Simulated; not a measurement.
# ThPb3 (Pm-3m): heat capacity C_V against temperature, fitted and tested on a withheld row

System: ThPb3 (Pm-3m), 1 Th and 3 Pb in the cell. Cell as run: a = 4.855, b = 4.855, c = 4.855 Å, angles 90.0, 90.0, 90.0°, 4 atoms. From the study “Lattice dynamics of ThPb3 (Pm-3m)”.

Method: DFT PBEsol, scalar-relativistic, plane waves, PAW. Settings shared by all rows: cutoff 420 eV, 10×10×10 k-mesh, 2×2×2 q-mesh, Methfessel-Paxton occupations, smearing width 0.2 eV. The program's warnings: eigensolver not converged. The volume was held at that of the database entry and not relaxed, so the modes belong to a cell under -0.78 GPa at this level. Spin-orbit coupling is left out, which can matter for the heavy elements here. A phonon run warned that its eigensolver left some bands unconverged in a pass. These are harmonic frequencies at zero temperature: anharmonic shifts, linewidths and thermal expansion are left out.

Harmonic thermodynamic functions per atom, from the density of states. Interpolated from a 2×2×2 q mesh.

Results; the value marked ? is withheld:

| temperature (K) | heat capacity C_V (J/mol-atom/K) |
| --- | --- |
| 0 | 0.00 |
| 50 | 18.18 |
| 100 | 22.90 |
| 200 | ? |
| 300 | 24.70 |
| 400 | 24.80 |

**Question.** Choose a law, fit it, and give the withheld heat capacity C_V (temperature = 200 K).

**Law.** At high temperature the harmonic heat capacity approaches 3R as C_V = 3R (1 − Θ²/20T²), a straight line in 1/T², with Θ the second-moment Debye temperature. Only rows above 0.85 × 3R are used. In symbols, C_V = c0 + c1 (10⁴/T²), with heat capacity C_V in J/mol-atom/K.

**Fit.** Least squares on 3 rows: the means are 0.391203 for 10⁴/T² and 24.1333 for the value; the sums about the means are Sxx = 0.557132 and Sxy = -1.1287. So c1 = Sxy/Sxx = -2.0259 and c0 = 24.1333 − c1 × 0.391203 = 24.9259.

| temperature (K) | 10⁴/T² | computed | fit | computed − fit |
| --- | --- | --- | --- | --- |
| 100 | 1 | 22.90 | 22.900 | 0.000 |
| 300 | 0.11111 | 24.70 | 24.701 | -0.001 |
| 400 | 0.0625 | 24.80 | 24.799 | 0.001 |

The intercept, 24.93, stands against 3R = 24.94 J/(mol K). From the slope, Θ = √(−20 × 10⁴ c1 / c0) = 127 K. The 1/T⁴ term that the line leaves out flattens the slope, so this Θ is somewhat low.

**Prediction.** At temperature = 200 K, 10⁴/T² = 0.25, so the law predicts 24.419 J/mol-atom/K. The computed value is 24.40 J/mol-atom/K, 0.019 below the prediction (0.1 % of it). The row lies between fitted rows, so this is an interpolation.

Measured cost: 7.5 min on 4 threads of Arm Neoverse V1, shared host (DFPT phonons, PBEsol, ThPb3, 4 atoms, k-mesh 10×10×10, cutoff 420 eV, q-mesh 2×2×2).

[Hosts, paths, dates, database ids (printed as entryN), source tags and the programs' standing remarks are cut or masked in the printed files.]
